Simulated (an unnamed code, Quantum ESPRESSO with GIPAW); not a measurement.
# Working through the 19F shielding tensor of CaClF (Rorisite)

A GIPAW calculation (PBEsol, plane-wave PAW, Quantum ESPRESSO with GIPAW in a patched development version; no macroscopic shape term) gives this shielding tensor, in ppm and Cartesian axes, for one F site of CaClF (Rorisite) (atom 5; bound to Ca4; site symmetry -4m2):

```
    156.06        0.00        0.00
      0.00      156.06        0.00
      0.00        0.00      196.96
```

The cell is the P4/nmm form of a database entry, atoms relaxed, static and at 0 K.

To turn shieldings into shifts, lines fitted to measured solids are used. 19F bound to cations with low empty d or f shells (Ca, Sc, Ti, La and kin; for O also their heavier kin), which semilocal functionals deshield too much: δ = (44.2 − σ) / 1.409, zero at CFCl3, fitted to 5 measured values, from CaF2, LaF3 and ScF3, with a scatter of 5.3 ppm r.m.s., on σ without the shape term. Kinds of site that fitted badly were split off after the misses were seen, so the scatter is that of the points kept.

**Task.** Find the isotropic shielding, the principal values, span and skew, and the reduced anisotropy and asymmetry, and turn them into shifts.

1. The isotropic value is a third of the trace: (156.06 + 156.06 + 196.96) / 3 = 169.7 ppm.

2. Line positions depend to first order on the symmetric part alone, (σ + σᵀ)/2, which here differs from the tensor by rounding at most. Less the isotropic value it is

```
    -13.63        0.00        0.00
      0.00      -13.63        0.00
      0.00        0.00       27.27
```

3. For this traceless matrix D, let p = tr(D²)/6 = 185.9 and q = det(D)/2 = 2534. With φ = arccos(q / p^(3/2)) / 3 = 0.00°, the eigenvalues are 2√p cos(φ + 120°·m): 27.3, -13.6 and -13.6. So σ11 = 156.1, σ22 = 156.1 and σ33 = 197.0 ppm.

4. Span Ω = σ33 − σ11 = 40.9 ppm. Skew κ = 3(σ_iso − σ22)/Ω = 1.00.

5. In the Haeberlen order, zz is the value farthest from σ_iso (197.0), yy the nearest (156.1). The reduced anisotropy is σ_zz − σ_iso = 27.3 ppm and η = (σ_yy − σ_xx)/(σ_zz − σ_iso) = 0.00. η = 0 and κ = ±1 follow from the axis through the site.

6. On the shift scale δ = (44.2 − σ) / 1.409: δ_iso = -89.0 ppm, δ11 = -79.4, δ22 = -79.4, δ33 = -108.4 ppm. From the shielding alone, a static powder pattern of a rigid site has its edges at δ11 and δ33 and its peak at δ22; dipolar couplings among these abundant spins would blur it. The line's scatter, 5.3 ppm, is the least error to expect on δ_iso. The slope was fitted to isotropic values, so its use on principal values is an assumption.

Measured cost of this study's runs, whether or not they are used above (PBEsol, CaClF, 6 atoms, k-mesh 4×4×3, cutoff 55 Ry), all on 2 MPI ranks of Arm Neoverse V2, shared host:

| program | run | wall time |
| --- | --- | --- |
| Quantum ESPRESSO's pw.x | SCF | 57 s |
| Quantum ESPRESSO's gipaw.x | NMR shieldings | 6.6 min |

Each time is that of one step. Some steps read the files of earlier runs, which need not all be listed here.

[Banner, clock, file and message-heading lines were taken out of the pw.x and gipaw.x logs.]

[Logs are printed without paths, hosts, clocks, repeated set-up lines and the standing remarks that a program may print on its own settings, such as how far it seeks lower states.]

[Hosts, paths, dates, database ids (printed as entryN), source tags and the programs' standing remarks are cut or masked in the printed files.]

[This study's Quantum ESPRESSO runs used a patched development version (8.0dev).]
